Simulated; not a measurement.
# CdBr2 (layers cut from the bulk crystal): band gap by G0W0 on PBEsol

How far does one-shot GW move the PBEsol gap of CdBr2 (layers cut from the bulk crystal)?

Calculated with an electronic-structure code; PBEsol, then G0W0 on it, plane waves, PAW.

Report form: the programs' logs are mostly left out.

### 1. The starting structure

The cell holds 6 atoms: 4 Br and 2 Cd. Cell: a = 3.985 Å, b = 3.985 Å, c = 46.000 Å, α = 90.0°, β = 90.0°, γ = 120.0°. It derives from CdBr2. Regions: layer 1, 3 atoms (2 Br and 1 Cd); layer 2, 3 atoms (2 Br and 1 Cd). Vacuum lies along c.

The start is a generated structure, not a measured one. At the settings of the band run the largest force is still 0.05 eV/Å. The default PAW set here is soft_2. Its files were made with PBE. The Coulomb interaction is cut off across the vacuum.

### 2. Relaxation

The structure is relaxed first.

This step: DFT, PBEsol-D3(BJ), plane waves, PAW.

Input file input.yaml:

```yaml
crystal:
  lattice:
    - [3.985, 0.0, 0.0]
    - [-1.9925, 3.4511112341, 0.0]
    - [0.0, 0.0, 46.0]
  atoms:
    - { symbol: Br, position: [0.0, 0.0, 0.3976005398] }
    - { symbol: Cd, position: [0.33333333, 0.66666667, 0.4317336989] }
    - { symbol: Br, position: [0.66666667, 0.33333333, 0.4658668495] }
    - { symbol: Br, position: [0.0, 0.0, 0.5341331505] }
    - { symbol: Cd, position: [0.66666667, 0.33333333, 0.5682663011] }
    - { symbol: Br, position: [0.33333333, 0.66666667, 0.6023994602] }
  periodic: [true, true, false]
kpoints:
  mp_grid: { grid: [6, 6, 1] }
hamiltonian:
  xc: pbesol
  dispersion: d3bj
scf:
  occupations: { method: fermi_dirac, width: 0.02 }
relax:
  f_tol: 0.01
  max_steps: 100
  cell: {}
```

Run with:

```sh
> dft run input.yaml --threads 4 --pin off --max-ram 17510MiB --backend cpu --events-out ev --progress --plain --runs-dir out
```

Elapsed: 18 s, on 4 threads of Arm Neoverse V2, shared host; peak memory 0.93 GiB.

The steps of the relaxation:

```tsv
step	energy less that of the first step (eV)	largest force component (eV/Å)	volume (Å³)
1	0.0000	0.1804	632.62
2	-0.0372	0.0984	617.74
3	-0.0427	0.0224	615.35
4	-0.0434	0.0349	611.46
5	-0.0438	0.0019	611.19
6*	-0.0428	0.0019	611.19
```

Relaxation steps marked * repeat the geometry before them on a plane-wave basis chosen anew for their cell, so energy and pressure can jump there.

The run keeps the 6 symmetry operations that it works with, so distortions that break them were not tested.

```tsv
cell as run	before	after	change
a (Å)	3.985	3.917	-1.7 %
b (Å)	3.985	3.917	-1.7 %
```

The atoms that moved most (Å, along periodic axes as changes of fractional coordinates times the final cell, across vacuum about the mean position):

```tsv
atom	dx	dy	dz	length
Cd2	0.000	0.000	0.105	0.105
Cd5	0.000	0.000	-0.105	0.105
Br1	0.000	0.000	0.102	0.102
Br6	0.000	0.000	-0.102	0.102
Br4	0.000	0.000	-0.099	0.099
Br3	0.000	0.000	0.099	0.099
```

The relaxed structure:

```cif
data_structure
_symmetry_space_group_name_H-M 'P 1'
_symmetry_Int_Tables_number 1
_cell_length_a 3.9169
_cell_length_b 3.9169
_cell_length_c 46.0000
_cell_angle_alpha 90.000
_cell_angle_beta 90.000
_cell_angle_gamma 120.000
_cell_volume 611.19
loop_
_atom_site_label
_atom_site_type_symbol
_atom_site_fract_x
_atom_site_fract_y
_atom_site_fract_z
_atom_site_occupancy
Br1 Br 0.00000 0.00000 0.39982 1
Cd2 Cd 0.33333 0.66667 0.43402 1
Br3 Br 0.66667 0.33333 0.46801 1
Br4 Br 0.00000 0.00000 0.53198 1
Cd5 Cd 0.66667 0.33333 0.56599 1
Br6 Br 0.33333 0.66667 0.60019 1
```

### 3. The PBEsol band structure

Levels along a band path and on the mesh show where this functional puts the band edges.

This step: DFT, PBEsol, plane waves, PAW.

The cell differs from the one that the last finished run ended in (c 46.000 → 41.600 Å).

Input file input.yaml:

```yaml
crystal:
  lattice:
    - [3.916923109, 0.0, 0.0]
    - [-1.9584615545, 3.392154917, 0.0]
    - [0.0, 0.0, 41.6]
  atoms:
    - { symbol: Br, position: [0.0, 0.0, 0.389218264] }
    - { symbol: Cd, position: [0.3333333333, 0.6666666667, 0.4270368517] }
    - { symbol: Br, position: [0.6666666667, 0.3333333333, 0.4646310689] }
    - { symbol: Br, position: [0.0, 0.0, 0.5353627557] }
    - { symbol: Cd, position: [0.6666666667, 0.3333333333, 0.572966404] }
    - { symbol: Br, position: [0.3333333333, 0.6666666667, 0.610781736] }
  periodic: [true, true, false]
kpoints:
  mp_grid: { grid: [6, 6, 1] }
  band_path:
    path:
      - [0, 0, 0]
      - [0.5, 0, 0]
      - [0.3333333333333, 0.3333333333333, 0]
      - [0, 0, 0]
    npoints: 10
hamiltonian:
  xc: pbesol
scf:
  occupations: { method: fermi_dirac, width: 0.02 }
  n_extra_bands: 6
output:
  eigenvalues: true
  forces: true
  stress: true
  write_density: true
  write_potential: true
  elf: true
  volumetric_format: npy
```

The job ended after 11 s (4 threads; peak memory 1 GiB).

This step gave:

```
filled bands                    : 34
gap                             : 3.071 eV
valence top at                  : Γ
conduction bottom at            : Γ
least direct gap                : 3.071 eV
cell height                     : 41.6 Å
thickness between outer atoms   : 9.217 Å
ionisation potential (top face) : 7.079 eV
electron affinity (top face)    : 4.008 eV
```

Over mesh and path the gap is 3.071 eV, direct, at k = Γ. The program's warnings for this run: xc potential rough in thin density.

The electronic bands at the labelled points (eV, zero at the top of the highest nominally filled band):

```tsv
point	band 31	band 32	band 33	band 34	band 35	band 36	band 37	band 38
Γ	-0.09	-0.09	0.00	0.00	3.07	3.81	5.24	5.24
halfway	-0.82	-0.25	-0.21	-0.06	4.19	4.36	6.00	6.31
M	-0.52	-0.32	-0.29	-0.12	3.63	3.85	5.82	6.08
halfway	-0.71	-0.55	-0.41	-0.25	4.09	4.22	6.53	6.73
K	-0.82	-0.57	-0.57	-0.32	4.40	4.43	7.03	7.25
halfway	-0.64	-0.59	-0.41	-0.10	4.37	4.49	6.72	6.81
Γ	-0.09	-0.09	0.00	0.00	3.07	3.81	5.24	5.24
```

Valence density in the ca plane at fractional y = 0.333, with atoms of Br and Cd within 0.2 Å of it. It is the smooth field of the valence electrons, not physical close to the nuclei.

Ten steps, logarithmic in the rise over the least value, from '0' (0 e/Å³) to '9' (21 e/Å³), each cell a mean:
```
00000000000000000000110001122221000001112221
00000000000000000000000001233332100000135763
00000000000000000000000001233233100000158996
00000000000000000000000001232233100000158996
00000000000000000000000001233332100000136764
00000000000000000000000001123321000001112332
00000000000000000001111111111110000011111111
00000000000000000011221111100000000112110001
00000000000000000011221111100000000112110001
00000000000000000001111111111100000111111111
```
Columns run along c (16.0 Å, from fractional 0.22 to 0.60 of the cell), rows up along a (3.9 Å). Atoms in or near the plane, at fractional coordinates: Br at (0.46, 0.67), Cd at (0.57, 0.67).

ELF in the ca plane at fractional y = 0.333, with atoms of Br and Cd within 0.2 Å of it. It is the smooth field of the valence electrons, not physical close to the nuclei.

Values, 6 rows by 16 columns, each cell a mean:
```
0.00 0.00 0.00 0.00 0.00 0.02 0.17 0.30 0.12 0.40 0.81 0.66 0.10 0.28 0.22 0.25
0.00 0.00 0.00 0.00 0.00 0.00 0.01 0.03 0.05 0.64 0.27 0.79 0.14 0.07 0.44 0.60
0.00 0.00 0.00 0.00 0.00 0.00 0.02 0.05 0.06 0.61 0.46 0.80 0.11 0.09 0.38 0.51
0.00 0.00 0.00 0.00 0.00 0.04 0.28 0.45 0.15 0.29 0.74 0.52 0.13 0.43 0.20 0.19
0.00 0.00 0.00 0.00 0.00 0.12 0.57 0.73 0.24 0.13 0.17 0.07 0.36 0.75 0.36 0.21
0.00 0.00 0.00 0.00 0.00 0.10 0.52 0.69 0.23 0.14 0.31 0.16 0.31 0.70 0.32 0.19
```
Columns run along c (16.0 Å, from fractional 0.22 to 0.60 of the cell), rows up along a (3.9 Å). Atoms in or near the plane, at fractional coordinates: Br at (0.46, 0.67), Cd at (0.57, 0.67).

### 4. The quasiparticle correction

G0W0 replaces the xc potential by a self-energy built once from the orbitals of the start. Levels are corrected in the window of bands that the input names, at points of the mesh.

This step: G0W0 on PBEsol, plane waves, PAW.

input.yaml, the sections that differ from step 3:

```yaml
kpoints:
  mp_grid: { grid: [6, 6, 1] }
scf:
  occupations: { method: fixed }
  convergence: { dr2_threshold: 1.0e-10 }
gw:
  n_empty_bands: 657
  ecut_chi: 65.0
  qp_bands: [v2, c2]
  qp_kpoints: band_edges
  screening: { model: contour_deformation }
# crystal, hamiltonian: as in step 3
# output: removed
```

Elapsed: 17 min, on 4 threads; peak memory 9.8 GiB; 67 min of CPU time.

This step gave:

| Item | Value |
| --- | --- |
| bands summed | 691 |
| plane waves in the screening matrix | 709 |
| q-points in the mesh | 36 |
| G0W0 gap over the corrected points | 4.980 eV |
| k of the valence top | 0, 0, 0 |
| k of the conduction bottom | 0, 0, 0 |
| starting gap on the mesh | 3.071 eV |
| Z at the valence top | 0.7816 |
| Z at the conduction bottom | 0.8243 |
| least direct G0W0 gap over the corrected points | 4.980 eV |

Over all 7 irreducible mesh points the G0W0 gap is 4.980 eV, direct, at k = Γ. The PBEsol gap of this run on the mesh is 3.071 eV. The two states that bound the G0W0 gap lie that far apart at the start, so the correction of the gap is 4.980 − 3.071 = +1.909 eV.

Labels follow the order of the start: v1 is the top filled band, c1 the lowest empty one; levels that stay degenerate share a row, the window can cut a multiplet, doubted levels are not marked in this list, bands outside the window were not corrected, and the list may be a part of the corrected levels. The levels before and after the correction (eV, zero at the valence-band top of each column):

```tsv
	conduction bottom	valence top
Kohn-Sham	3.07	0.00
G0W0	4.98	0.00
```

```tsv
	level	occupation	energy (eV)
Kohn-Sham	Γ v2-v1	2	0.000
Kohn-Sham	Γ c1	0	3.071
Kohn-Sham	Γ c2	0	3.811
G0W0	Γ v2-v1	2	0.000
G0W0	Γ c1	0	4.980
G0W0	Γ c2	0	5.810
```

The parts of the quasiparticle energy for the two states that bound the G0W0 gap, in eV on the run's own scale (QP = start + Σx + Σc − Vxc, with Σc at the quasiparticle energy):

```tsv
edge	k	band	start	Σx	Σc	Vxc	Z	QP
valence top	Γ	33	−7.081	−21.595	2.449	−18.205	0.782	−8.022
conduction bottom	Γ	35	−4.010	−9.574	−3.100	−13.642	0.824	−3.041
```

### 5. Spin-orbit coupling

This run has two-component orbitals with spin-orbit coupling.

This step: DFT, PBEsol with spin-orbit coupling, plane waves, PAW.

input.yaml, the sections that differ from step 4:

```yaml
kpoints:
  mp_grid: { grid: [6, 6, 1] }
  band_path:
    path: [[0.0, 0.0, 0.0], [0.5, 0.0, 0.0], [0.3333333333, 0.3333333333, 0.0]]
    npoints: 1
scf:
  occupations: { method: fixed }
  n_extra_bands: 12
magnetization:
  noncollinear: true
  spin_orbit: true
output:
  eigenvalues: true
  forces: true
  stress: true
# crystal, hamiltonian: as in step 4
# gw: removed
```

Run time: 39 s. Hardware: 4 threads; peak memory 2.9 GiB.

Numbers from this step:

* gap: 2.913 eV
* valence top at: Γ
* conduction bottom at: Γ
* least direct gap: 2.913 eV
* cell height: 41.6 Å
* thickness between outer atoms: 9.217 Å
* ionisation potential (top face): 6.913 eV
* electron affinity (top face): 3.999 eV

Over mesh and listed points the gap is 2.913 eV, direct, at k = Γ. PBEsol+SOC against PBEsol: 2.913 − 3.071 = −0.158 eV, with the same mesh, set of files (read in its fully relativistic form for the spin-orbit run) and cutoff, and both edges at the same k points. The spin-orbit run sees mesh and listed points alone, so its gap is an upper bound: the coupling can move an edge off these points, the more so as this crystal has no centre of inversion, and the change over the zone, its sign included where it is small, is not known.

### 6. Side by side

Each gap is the least one over the points named; times are wall times on shared hosts, not benchmarks. A G0W0 time includes the run's own self-consistent start. Runs with listed points see these and the mesh alone, so an edge that moves elsewhere is missed. Rows marked * are further runs, not shown as steps, whose inputs differ from the G0W0 step on the same start in the columns given; solver thresholds can differ too.

```tsv
level	mesh	files, cutoff	bands summed, screening	points	gap (eV)	valence top	conduction bottom	least direct gap (eV)	time
PBEsol	6×6×1	soft_2 PAW, 420 eV	-	mesh and path	3.071	Γ	Γ	3.071	11 s
PBEsol+SOC	6×6×1	soft_2 PAW, 420 eV	-	mesh and listed points	2.913	Γ	Γ	2.913	39 s
G0W0@PBEsol*	6×6×1	soft_2 PAW, 420 eV	305, 36 eV	all 7 irreducible mesh points	5.004	Γ	Γ	5.004	2.9 min
G0W0@PBEsol	6×6×1	soft_2 PAW, 420 eV	691, 65 eV	all 7 irreducible mesh points	4.980	Γ	Γ	4.980	17 min
```

### 7. Summary of results

* PBEsol gap over mesh and path: 3.071 eV, direct, at k = Γ
* G0W0@PBEsol gap over all 7 irreducible mesh points: 4.980 eV, direct, at k = Γ
* PBEsol+SOC gap over mesh and listed points: 2.913 eV
* GW settings: 6×6×1 mesh, 657 empty bands, screening to 65 eV
* known limits: finite bands, screening cutoff and k mesh; no spin-orbit coupling in G0W0; d shells not analysed; screening cutoff under 40 eV in some runs

**Reading.** Over all 7 irreducible mesh points the G0W0 gap is 4.980 eV, direct, at k = Γ. The PBEsol gap of this run on the mesh is 3.071 eV. The two states that bound the G0W0 gap lie that far apart at the start, so the correction of the gap is 4.980 − 3.071 = +1.909 eV. The valence state moves by −8.022 − (−7.081) = −0.941 eV and the conduction state by −3.041 − (−4.010) = +0.969 eV, on the run's own scale; with 305 bands the edge states move by −0.732 and +1.200 eV, so the split between the edges depends on the bands and cutoff. Both edges that PBEsol shows over mesh and path lie at k points where levels were corrected. Levels at other points were not corrected, so a lower G0W0 gap elsewhere in the zone is not ruled out. From 305 bands and 36 eV to 691 bands and 65 eV the gap moves by 4.980 − 5.004 = −0.024 eV; bands and screening cutoff rise together, so their parts are not told apart. Two runs can't test a law of convergence, so the limit is not known. PBEsol+SOC against PBEsol: 2.913 − 3.071 = −0.158 eV, with the same mesh, set of files (read in its fully relativistic form for the spin-orbit run) and cutoff, and both edges at the same k points. The spin-orbit run sees mesh and listed points alone, so its gap is an upper bound: the coupling can move an edge off these points, the more so as this crystal has no centre of inversion, and the change over the zone, its sign included where it is small, is not known. What spin-orbit coupling does to the G0W0 levels was not computed, so no sum with the G0W0 gap is formed. The G0W0 runs are scalar-relativistic. One-shot GW is known to converge slowly in bands for compounds with shallow d shells. The cell holds Cd; the filling of the d shell and its place against the gap were not analysed here. No pair of G0W0 runs that differ in the mesh alone is shown (6×6×1 is a supercell whose nearest images lie 24 Å apart), so the error from the mesh is not known here. G0W0 is shown with one set of atomic data (soft_2 PAW), so the error from the files is not known here. A screening cutoff under 40 eV is crude: G0W0@PBEsol with 305 bands at 36 eV.

[Paths, hosts, dates, memory and timing lines, banners, echoed tables and standing remarks are left out of the program output.]

[Logs are printed without paths, hosts, clocks, repeated set-up lines and the standing remarks that a program may print on its own settings, such as how far it seeks lower states.]

[Runs of the session that timed out or met a known fault of the program may be left out.]

[Cells called generated may have been cut or substituted from an entry of the Crystallography Open Database or the Materials Project.]

[Hosts, paths, dates, database ids (printed as entryN), source tags and the programs' standing remarks are cut or masked in the printed files.]
